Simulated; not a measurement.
# LiGaSi2O6 (C2/c): the host for defect calculations, part 4 of 4

Aim: the runs on the perfect crystal LiGaSi2O6 (C2/c) that a defect calculation needs first.

Plane-wave PAW DFT, PBEsol; relaxation of the host's cell and atoms; PAW set soft_1 (the session's first sound run).

So far. Step 3 (Dielectric tensors of the host): The principal values of the electronic dielectric tensor are 3.12, 3.13 and 3.17. The principal values of the static dielectric tensor are 7.80, 10.33 and 10.46.

## Step 7: Defect free supercell relaxed from displaced atoms

This step: plane-wave PAW DFT, PBEsol; relaxation of the defect-free supercell from random displacements, a test of the host's stability; PAW set soft_1.

pristine.rattled/input.yaml

```yaml
crystal:
  lattice:
    - [-1.8169505209, 8.6050356094, 4.965310233]
    - [7.7622397901, 0.0, 4.9305836228]
    - [9.5791903111, 8.6050356094, -0.0347266102]
  atoms:
    - { symbol: Li, position: [0.0037298449, 0.7462701551, 0.2537298449] }
    - { symbol: Li, position: [0.0037298449, 0.7462701551, 0.7537298449] }
    - { symbol: Li, position: [0.5037298449, 0.2462701551, 0.2537298449] }
    - { symbol: Li, position: [0.5037298449, 0.2462701551, 0.7537298449] }
    - { symbol: Li, position: [-0.0037298449, 0.2537298449, 0.2462701551] }
    - { symbol: Li, position: [-0.0037298449, 0.2537298449, 0.7462701551] }
    - { symbol: Li, position: [0.4962701551, 0.7537298449, 0.2462701551] }
    - { symbol: Li, position: [0.4962701551, 0.7537298449, 0.7462701551] }
    - { symbol: Ga, position: [0.3255635324, 0.4244364676, 0.0755635324] }
    - { symbol: Ga, position: [0.3255635324, 0.4244364676, 0.5755635324] }
    - { symbol: Ga, position: [0.8255635324, 0.9244364676, 0.0755635324] }
    - { symbol: Ga, position: [0.8255635324, 0.9244364676, 0.5755635324] }
    - { symbol: Ga, position: [0.1744364676, 0.0755635324, 0.4244364676] }
    - { symbol: Ga, position: [0.1744364676, 0.0755635324, 0.9244364676] }
    - { symbol: Ga, position: [0.6744364676, 0.5755635324, 0.4244364676] }
    - { symbol: Ga, position: [0.6744364676, 0.5755635324, 0.9244364676] }
    - { symbol: Si, position: [0.2774339142, 0.4832787651, 0.3139403746] }
    - { symbol: Si, position: [0.2774339142, 0.4832787651, 0.8139403746] }
    - { symbol: Si, position: [0.7774339142, -0.0167212349, 0.3139403746] }
    - { symbol: Si, position: [0.7774339142, -0.0167212349, 0.8139403746] }
    - { symbol: Si, position: [0.0639403746, 0.6753469461, 0.0274339142] }
    - { symbol: Si, position: [0.0639403746, 0.6753469461, 0.5274339142] }
    - { symbol: Si, position: [0.5639403746, 0.1753469461, 0.0274339142] }
    - { symbol: Si, position: [0.5639403746, 0.1753469461, 0.5274339142] }
    - { symbol: Si, position: [0.2225660858, 1.0167212349, 0.1860596254] }
    - { symbol: Si, position: [0.2225660858, 1.0167212349, 0.6860596254] }
    - { symbol: Si, position: [0.7225660858, 0.5167212349, 0.1860596254] }
    - { symbol: Si, position: [0.7225660858, 0.5167212349, 0.6860596254] }
    - { symbol: Si, position: [0.4360596254, 0.8246530539, 0.4725660858] }
    - { symbol: Si, position: [0.4360596254, 0.8246530539, 0.9725660858] }
    - { symbol: Si, position: [0.9360596254, 0.3246530539, 0.4725660858] }
    - { symbol: Si, position: [0.9360596254, 0.3246530539, 0.9725660858] }
    - { symbol: O, position: [0.307700157, 0.3365661835, 0.2767000313] }
    - { symbol: O, position: [0.307700157, 0.3365661835, 0.7767000313] }
    - { symbol: O, position: [0.807700157, 0.8365661835, 0.2767000313] }
    - { symbol: O, position: [0.807700157, 0.8365661835, 0.7767000313] }
    - { symbol: O, position: [0.0267000313, 0.8290336281, 0.057700157] }
    - { symbol: O, position: [0.0267000313, 0.8290336281, 0.557700157] }
    - { symbol: O, position: [0.5267000313, 0.3290336281, 0.057700157] }
    - { symbol: O, position: [0.5267000313, 0.3290336281, 0.557700157] }
    - { symbol: O, position: [0.192299843, 0.1634338165, 0.2232999687] }
    - { symbol: O, position: [0.192299843, 0.1634338165, 0.7232999687] }
    - { symbol: O, position: [0.692299843, 0.6634338165, 0.2232999687] }
    - { symbol: O, position: [0.692299843, 0.6634338165, 0.7232999687] }
    - { symbol: O, position: [0.4732999687, 0.6709663719, 0.442299843] }
    - { symbol: O, position: [0.4732999687, 0.6709663719, 0.942299843] }
    - { symbol: O, position: [0.9732999687, 0.1709663719, 0.442299843] }
    - { symbol: O, position: [0.9732999687, 0.1709663719, 0.942299843] }
    - { symbol: O, position: [0.363587497, 0.4677451679, 0.3988944244] }
    - { symbol: O, position: [0.363587497, 0.4677451679, 0.8988944244] }
    - { symbol: O, position: [0.863587497, 0.9677451679, 0.3988944244] }
    - { symbol: O, position: [0.863587497, 0.9677451679, 0.8988944244] }
    - { symbol: O, position: [0.1488944244, 0.5197729106, 0.113587497] }
    - { symbol: O, position: [0.1488944244, 0.5197729106, 0.613587497] }
    - { symbol: O, position: [0.6488944244, 0.0197729106, 0.113587497] }
    - { symbol: O, position: [0.6488944244, 0.0197729106, 0.613587497] }
    - { symbol: O, position: [0.136412503, 0.0322548321, 0.1011055756] }
    - { symbol: O, position: [0.136412503, 0.0322548321, 0.6011055756] }
    - { symbol: O, position: [0.636412503, 0.5322548321, 0.1011055756] }
    - { symbol: O, position: [0.636412503, 0.5322548321, 0.6011055756] }
    - { symbol: O, position: [0.3511055756, 0.9802270894, 0.386412503] }
    - { symbol: O, position: [0.3511055756, 0.9802270894, 0.886412503] }
    - { symbol: O, position: [0.8511055756, 0.4802270894, 0.386412503] }
    - { symbol: O, position: [0.8511055756, 0.4802270894, 0.886412503] }
    - { symbol: O, position: [0.0958156427, 0.4491357708, 0.4087418993] }
    - { symbol: O, position: [0.0958156427, 0.4491357708, 0.9087418993] }
    - { symbol: O, position: [0.5958156427, 0.9491357708, 0.4087418993] }
    - { symbol: O, position: [0.5958156427, 0.9491357708, 0.9087418993] }
    - { symbol: O, position: [0.1587418993, 0.7963066872, 0.3458156427] }
    - { symbol: O, position: [0.1587418993, 0.7963066872, 0.8458156427] }
    - { symbol: O, position: [0.6587418993, 0.2963066872, 0.3458156427] }
    - { symbol: O, position: [0.6587418993, 0.2963066872, 0.8458156427] }
    - { symbol: O, position: [0.4041843573, 0.0508642292, 0.0912581007] }
    - { symbol: O, position: [0.4041843573, 0.0508642292, 0.5912581007] }
    - { symbol: O, position: [0.9041843573, 0.5508642292, 0.0912581007] }
    - { symbol: O, position: [0.9041843573, 0.5508642292, 0.5912581007] }
    - { symbol: O, position: [0.3412581007, 0.7036933128, 0.1541843573] }
    - { symbol: O, position: [0.3412581007, 0.7036933128, 0.6541843573] }
    - { symbol: O, position: [0.8412581007, 0.2036933128, 0.1541843573] }
    - { symbol: O, position: [0.8412581007, 0.2036933128, 0.6541843573] }
basis:
  ecutwfc: 420
  xc_grid: 2
hamiltonian:
  xc: pbesol
  pseudopotentials: { kind: paw, paw: { folder: soft_1 }, xc_functional: pbe }
kpoints:
  mp_grid: { grid: [1, 1, 1], shift: [0.25, 0.25, 0.25] }
scf:
  occupations: { method: fermi_dirac, width: 0.01 }
  max_iter: 80
output:
  forces: true
relax:
  f_tol: 0.01
  max_steps: 120
  random_displacement: { amplitude: 0.08, seed: 9410 }
checkpoint:
  write: "../pristine.rattled.run"
  compress: false
  write_wavefunctions: false
  write_every: 100000
```

Started as:

```sh
$ dft run input.yaml --threads 4 --pin off --max-ram 7536MiB --backend cpu --events-out ev --progress --plain --runs-dir out
```

Numbers of over 12 decimals in the logs are rounded to 6 here.

Output:

```text
[...]
Crystal: 80 atoms, lattice volume = 817.488 Å³
Basis set: ecut = 420 eV, 15987 PW (Γ), exchange–correlation on 144×128×180 points (8 copies of the dense FFT grid, shifted against one another)
Bands: 320, of which v1, the nominal top of the filled ones, is band 240 counted from 1 (239 counted from 0)
Symmetry: 1 space group operations
k-points: 1
[...]
SCF iter   1: F=—  HF=-68543.312071 eV  |F-HF|=—  |Δ(HF+E_count)|=         —  Δρ=1.24e-1  dr2=1.04e2  ethr=3.10e-3  ⟨swp⟩=6.0  Hψ=1395  notcnv=0  defer=10
[...]
SCF iter  10: F=-68509.029160 eV  HF=-68509.029160 eV  |F-HF|=1.63e-8  |Δ(HF+E_count)|=   1.32e-6  Δρ=5.91e-6  dr2=2.88e-7  ethr=3.37e-10  ⟨swp⟩=4.0  Hψ=849  notcnv=0
SCF 1 converged in 10 iterations: F = -68509.029160 eV  dr2 = 2.88e-7
[...]
relax step   1: F+E_penalty+E_count = -68509.02915962 eV  Δ(F+E_penalty+E_count) = +0.000e0 eV  max|allowed force component| = 6.805e0 eV/Å  Δτ_max = 0.0000 Å  (10 SCF iters, dr2 threshold 2.50e-6 eV, accepted)
[...]
relax step   2: F+E_penalty+E_count = -68512.92026111 eV  Δ(F+E_penalty+E_count) = -3.891e0 eV  max|allowed force component| = 4.076e0 eV/Å  Δτ_max = 0.0700 Å  (6 SCF iters, dr2 threshold 1.00e-4 eV, accepted)
relax step   3: F+E_penalty+E_count = -68515.10780593 eV  Δ(F+E_penalty+E_count) = -2.188e0 eV  max|allowed force component| = 4.280e-1 eV/Å  Δτ_max = 0.2000 Å  (7 SCF iters, dr2 threshold 1.00e-4 eV, accepted)
relax step   4: F+E_penalty+E_count = -68515.31383251 eV  Δ(F+E_penalty+E_count) = -2.060e-1 eV  max|allowed force component| = 1.043e-1 eV/Å  Δτ_max = 0.2000 Å  (7 SCF iters, dr2 threshold 1.14e-5 eV, accepted)
relax step   5: F+E_penalty+E_count = -68515.33697541 eV  Δ(F+E_penalty+E_count) = -2.314e-2 eV  max|allowed force component| = 8.112e-2 eV/Å  Δτ_max = 0.1168 Å  (8 SCF iters, dr2 threshold 6.80e-7 eV, accepted)
relax step   6: F+E_penalty+E_count = -68515.35204219 eV  Δ(F+E_penalty+E_count) = -1.507e-2 eV  max|allowed force component| = 6.149e-2 eV/Å  Δτ_max = 0.0346 Å  (7 SCF iters, dr2 threshold 4.11e-7 eV, accepted)
relax step   7: F+E_penalty+E_count = -68515.38636501 eV  Δ(F+E_penalty+E_count) = -3.432e-2 eV  max|allowed force component| = 9.171e-2 eV/Å  Δτ_max = 0.1171 Å  (7 SCF iters, dr2 threshold 2.17e-6 eV, accepted)
relax step   8: F+E_penalty+E_count = -68515.39389488 eV  Δ(F+E_penalty+E_count) = -7.530e-3 eV  max|allowed force component| = 5.319e-2 eV/Å  Δτ_max = 0.0296 Å  (6 SCF iters, dr2 threshold 4.83e-6 eV, accepted)
relax step   9: F+E_penalty+E_count = -68515.39485688 eV  Δ(F+E_penalty+E_count) = -9.620e-4 eV  max|allowed force component| = 3.659e-3 eV/Å  Δτ_max = 0.0057 Å  (6 SCF iters, dr2 threshold 9.52e-7 eV, accepted)
[...]
SCF iter   2: F=-68515.394857 eV  HF=-68515.394857 eV  |F-HF|=4.85e-9  |Δ(HF+E_count)|=   7.66e-5  Δρ=1.88e-6  dr2=3.19e-8  ethr=2.08e-11  ⟨swp⟩=3.0  Hψ=1059  notcnv=0
SCF 10 converged in 2 iterations: F = -68515.394857 eV  dr2 = 3.19e-8
relax step  10: F+E_penalty+E_count = -68515.39485694 eV  Δ(F+E_penalty+E_count) = -6.173e-8 eV  max|allowed force component| = 3.675e-3 eV/Å  Δτ_max = 0.0000 Å  (2 SCF iters, accepted)
SCF converged after 2 iterations
Free energy (F): -68515.394857 eV
[...]
Internal energy: -68515.394857 eV  (E = F + TS)
E sigma→0 (E₀):  -68515.394857 eV
Fermi energy:    7.635380 eV
[...]
--- Forces (eV/Å), atoms counted from 1 ---
  atom   1  Li     0.00103650     0.00075737     0.00000680
  atom   2  Li    -0.00079932     0.00037838    -0.00021074
  atom   3  Li    -0.00041719     0.00037594    -0.00055573
  atom   4  Li     0.00131360     0.00021069     0.00037653
  atom   5  Li    -0.00068192    -0.00059287    -0.00094423
  atom   6  Li     0.00026477    -0.00099608     0.00059603
  atom   7  Li     0.00040707    -0.00070607     0.00035882
  atom   8  Li    -0.00107073    -0.00045711    -0.00070196
  atom   9  Ga    -0.00132734    -0.00108414    -0.00151605
  atom  10  Ga     0.00197089    -0.00092020     0.00244731
  atom  11  Ga     0.00201308    -0.00049530     0.00134424
  atom  12  Ga    -0.00181125    -0.00174643    -0.00080534
  atom  13  Ga    -0.00117910     0.00152846    -0.00219692
  atom  14  Ga     0.00110520     0.00145037     0.00251935
  atom  15  Ga     0.00091961     0.00194031     0.00163262
  atom  16  Ga    -0.00097841     0.00150036    -0.00201320
  atom  17  Si     0.00254439     0.00273589    -0.00367551
  atom  18  Si    -0.00154337     0.00083970    -0.00015403
  atom  19  Si    -0.00124178     0.00222188    -0.00190337
  atom  20  Si     0.00099609     0.00186419    -0.00156204
  atom  21  Si    -0.00009381     0.00240851     0.00106580
  atom  22  Si     0.00217535     0.00027482    -0.00061064
  atom  23  Si     0.00102419     0.00008820    -0.00048855
  atom  24  Si     0.00143099     0.00177413    -0.00007480
  atom  25  Si     0.00267058    -0.00085576     0.00023338
  atom  26  Si    -0.00104480    -0.00255709     0.00211513
  atom  27  Si     0.00002345    -0.00169178     0.00207994
  atom  28  Si     0.00129429    -0.00205785     0.00170992
  atom  29  Si    -0.00230517    -0.00064234    -0.00017421
  atom  30  Si    -0.00184878    -0.00154793    -0.00157807
  atom  31  Si    -0.00122188    -0.00143814     0.00140396
  atom  32  Si    -0.00295435     0.00015325     0.00049670
  atom  33  O      0.00108891     0.00067252     0.00040461
  atom  34  O      0.00156708     0.00015379    -0.00081615
  atom  35  O      0.00152302    -0.00019258    -0.00026718
  atom  36  O      0.00198762     0.00128103    -0.00123631
  atom  37  O     -0.00136709     0.00079553    -0.00137013
  atom  38  O     -0.00054334    -0.00030202     0.00025829
  atom  39  O     -0.00085843     0.00018271     0.00099347
  atom  40  O     -0.00133729     0.00069989    -0.00145852
[...]
atom  69  O     -0.00192450     0.00132865    -0.00054607
  atom  70  O      0.00035655    -0.00030199    -0.00150712
  atom  71  O     -0.00017504    -0.00060741    -0.00091418
  atom  72  O     -0.00254584     0.00178744    -0.00141859
  atom  73  O     -0.00243706    -0.00110826     0.00024181
  atom  74  O      0.00089664     0.00026529    -0.00068458
  atom  75  O      0.00096435     0.00047199    -0.00090266
  atom  76  O     -0.00170064    -0.00090696    -0.00058437
  atom  77  O     -0.00129740     0.00040691     0.00167619
  atom  78  O      0.00278817    -0.00101352     0.00044262
  atom  79  O      0.00305816    -0.00173815     0.00116727
  atom  80  O     -0.00066136     0.00083739     0.00032401
  max |Σ_I F_I| component: 1.33e-5 eV/Å
--- Relaxed structure (10 steps of the walk, 10 accepted, 0 SCFs on fresh bases) ---
  F+E_penalty+E_count = -68515.39485694 eV   max|allowed force component| = 3.675e-3 eV/Å
  atoms:
    - { symbol: Li, position: [-0.002630, 0.737438, 0.258939] }
    - { symbol: Li, position: [0.010719, 0.755028, 0.745581] }
    - { symbol: Li, position: [0.510716, 0.255026, 0.245577] }
    - { symbol: Li, position: [0.497382, 0.237425, 0.758931] }
    - { symbol: Li, position: [0.004036, 0.261915, 0.239155] }
    - { symbol: Li, position: [-0.009374, 0.244314, 0.752576] }
    - { symbol: Li, position: [0.490621, 0.744319, 0.252573] }
    - { symbol: Li, position: [0.503995, 0.761946, 0.739152] }
    - { symbol: Ga, position: [0.333445, 0.432013, 0.066419] }
    - { symbol: Ga, position: [0.317958, 0.417170, 0.581903] }
    - { symbol: Ga, position: [0.817965, 0.917172, 0.081897] }
    - { symbol: Ga, position: [0.833441, 0.932007, 0.566433] }
    - { symbol: Ga, position: [0.183370, 0.082182, 0.416242] }
    - { symbol: Ga, position: [0.167916, 0.067328, 0.931679] }
    - { symbol: Ga, position: [0.667923, 0.567336, 0.431672] }
    - { symbol: Ga, position: [0.683369, 0.582189, 0.916222] }
    - { symbol: Si, position: [0.282878, 0.489326, 0.307319] }
    - { symbol: Si, position: [0.270437, 0.478391, 0.819181] }
    - { symbol: Si, position: [0.770441, -0.021602, 0.319181] }
    - { symbol: Si, position: [0.782879, -0.010681, 0.807324] }
    - { symbol: Si, position: [0.058941, 0.669554, 0.031213] }
    - { symbol: Si, position: [0.070838, 0.681040, 0.518815] }
    - { symbol: Si, position: [0.570834, 0.181034, 0.018828] }
    - { symbol: Si, position: [0.558953, 0.169574, 0.531189] }
    - { symbol: Si, position: [0.230918, 1.020960, 0.178914] }
    - { symbol: Si, position: [0.218476, 1.010016, 0.690817] }
    - { symbol: Si, position: [0.718468, 0.510035, 0.190794] }
    - { symbol: Si, position: [0.730911, 0.520956, 0.678925] }
    - { symbol: Si, position: [0.430504, 0.818320, 0.479293] }
    - { symbol: Si, position: [0.442411, 0.829794, 0.966915] }
    - { symbol: Si, position: [0.942407, 0.329779, 0.466925] }
    - { symbol: Si, position: [0.930500, 0.318319, 0.979292] }
    - { symbol: O, position: [0.314132, 0.344725, 0.268073] }
    - { symbol: O, position: [0.300243, 0.329867, 0.783271] }
    - { symbol: O, position: [0.800240, 0.829863, 0.283280] }
    - { symbol: O, position: [0.814145, 0.844747, 0.768048] }
    - { symbol: O, position: [0.019882, 0.822293, 0.062322] }
    - { symbol: O, position: [0.035070, 0.835675, 0.548584] }
    - { symbol: O, position: [0.535053, 0.335668, 0.048597] }
    - { symbol: O, position: [0.519891, 0.322307, 0.562305] }
    - { symbol: O, position: [0.201132, 0.169496, 0.214808] }
    - { symbol: O, position: [0.187202, 0.154594, 0.730089] }
    - { symbol: O, position: [0.687198, 0.654595, 0.230086] }
    - { symbol: O, position: [0.701111, 0.669494, 0.714820] }
    - { symbol: O, position: [0.466257, 0.663679, 0.449534] }
    - { symbol: O, position: [0.481488, 0.677061, 0.935793] }
    - { symbol: O, position: [0.981491, 0.177049, 0.435805] }
    - { symbol: O, position: [0.966263, 0.163672, 0.949537] }
    - { symbol: O, position: [0.355730, 0.456601, 0.407073] }
    - { symbol: O, position: [0.369819, 0.485534, 0.885918] }
    - { symbol: O, position: [0.869813, 0.985530, 0.385932] }
    - { symbol: O, position: [0.855744, 0.956589, 0.907069] }
    - { symbol: O, position: [0.158378, 0.529355, 0.104367] }
    - { symbol: O, position: [0.137377, 0.507643, 0.618356] }
    - { symbol: O, position: [0.637384, 0.007635, 0.118353] }
    - { symbol: O, position: [0.658383, 0.029380, 0.604355] }
    - { symbol: O, position: [0.131555, 0.013856, 0.112148] }
    - { symbol: O, position: [0.145575, 0.042709, 0.591111] }
    - { symbol: O, position: [0.645578, 0.542758, 0.091071] }
    - { symbol: O, position: [0.631558, 0.513830, 0.612158] }
    - { symbol: O, position: [0.363934, 0.991702, 0.379784] }
    - { symbol: O, position: [0.343000, 0.969995, 0.893724] }
    - { symbol: O, position: [0.843013, 0.470000, 0.393722] }
    - { symbol: O, position: [0.863935, 0.491700, 0.879778] }
    - { symbol: O, position: [0.101166, 0.475466, 0.382960] }
    - { symbol: O, position: [0.090880, 0.416725, 0.937350] }
    - { symbol: O, position: [0.590881, 0.916732, 0.437349] }
    - { symbol: O, position: [0.601169, 0.975469, 0.882963] }
    - { symbol: O, position: [0.189012, 0.804112, 0.339266] }
    - { symbol: O, position: [0.134672, 0.789503, 0.849515] }
    - { symbol: O, position: [0.634650, 0.289518, 0.349496] }
    - { symbol: O, position: [0.689015, 0.304123, 0.839278] }
    - { symbol: O, position: [0.410472, 0.082615, 0.060754] }
    - { symbol: O, position: [0.400189, 0.023894, 0.615152] }
    - { symbol: O, position: [0.900179, 0.523902, 0.115140] }
    - { symbol: O, position: [0.910466, 0.582635, 0.560746] }
    - { symbol: O, position: [0.366683, 0.709843, 0.148617] }
    - { symbol: O, position: [0.312323, 0.695239, 0.658839] }
    - { symbol: O, position: [0.812326, 0.195235, 0.158839] }
    - { symbol: O, position: [0.866689, 0.209842, 0.648621] }
```

Run time: 2 min. Hardware: 4 threads of Arm Neoverse V1, shared host; peak memory 1.7 GiB.

Relaxation path:

| step | energy less that of the first step (eV) | largest force component (eV/Å) |
| --- | --- | --- |
| 1 | 0.0000 | 6.8052 |
| 2 | -3.8911 | 4.0755 |
| 3 | -6.0786 | 0.4280 |
| 4 | -6.2847 | 0.1043 |
| 5 | -6.3078 | 0.0811 |
| 6 | -6.3229 | 0.0615 |
| 7 | -6.3572 | 0.0917 |
| 8 | -6.3647 | 0.0532 |
| 9 | -6.3657 | 0.0037 |
| 10 | -6.3657 | 0.0037 |

The atoms that moved most (Å, from the sites as typed, ahead of the random displacement, the mean shift of all atoms taken out):

| atom | dx | dy | dz | length |
| --- | --- | --- | --- | --- |
| O78 | 0.044 | -0.207 | -0.187 | 0.282 |
| O79 | 0.044 | -0.207 | -0.187 | 0.282 |
| O72 | -0.044 | 0.207 | 0.187 | 0.282 |
| O69 | -0.044 | 0.206 | 0.187 | 0.282 |
| O76 | -0.044 | -0.206 | 0.187 | 0.282 |
| O73 | -0.044 | -0.206 | 0.187 | 0.282 |
| O66 | 0.044 | 0.206 | -0.187 | 0.282 |
| O67 | 0.044 | 0.206 | -0.187 | 0.282 |

The relaxation ends 80 meV an atom lower than the displaced start, with a largest force component of 0.0037 eV/Å.

## Step 8: Outcome

* primitive cell vectors, lengths: 6.438, 6.438, 5.287 Å
* electronic dielectric constant: principal values (3.12, 3.13, 3.17)
* static dielectric constant: principal values (7.80, 10.33, 10.46)
* gap on the k-mesh of the response run (PBEsol): 4.49 eV
* supercell relaxed in its symmetry less the displaced and relaxed one: 0.068 eV
* energy an atom at one point at (¼, ¼, ¼) less that on the dense mesh: 0.000 eV

What this shows: Step 7: The energy fell by 6.366 eV from the randomly displaced start; against the sites as typed, O78 ends farthest off, by 0.28 Å, once the mean shift is taken out. The symmetric structure is not the lowest in this supercell: displaced atoms fall into a lower one. The k-mesh can miss the band edges, so this gap is an upper bound at this level. All at zero temperature.

[Logs are printed without paths, hosts, clocks, repeated set-up lines and the standing remarks that a program may print on its own settings, such as how far it seeks lower states.]

[Hosts, paths, dates, database ids (printed as entryN), source tags and the programs' standing remarks are cut or masked in the printed files.]

[Runs of the host that timed out are not shown.]

[For some hosts the program warned that the k-mesh of the response run may be too coarse for force constants and the static dielectric constant; such warnings are not always shown.]
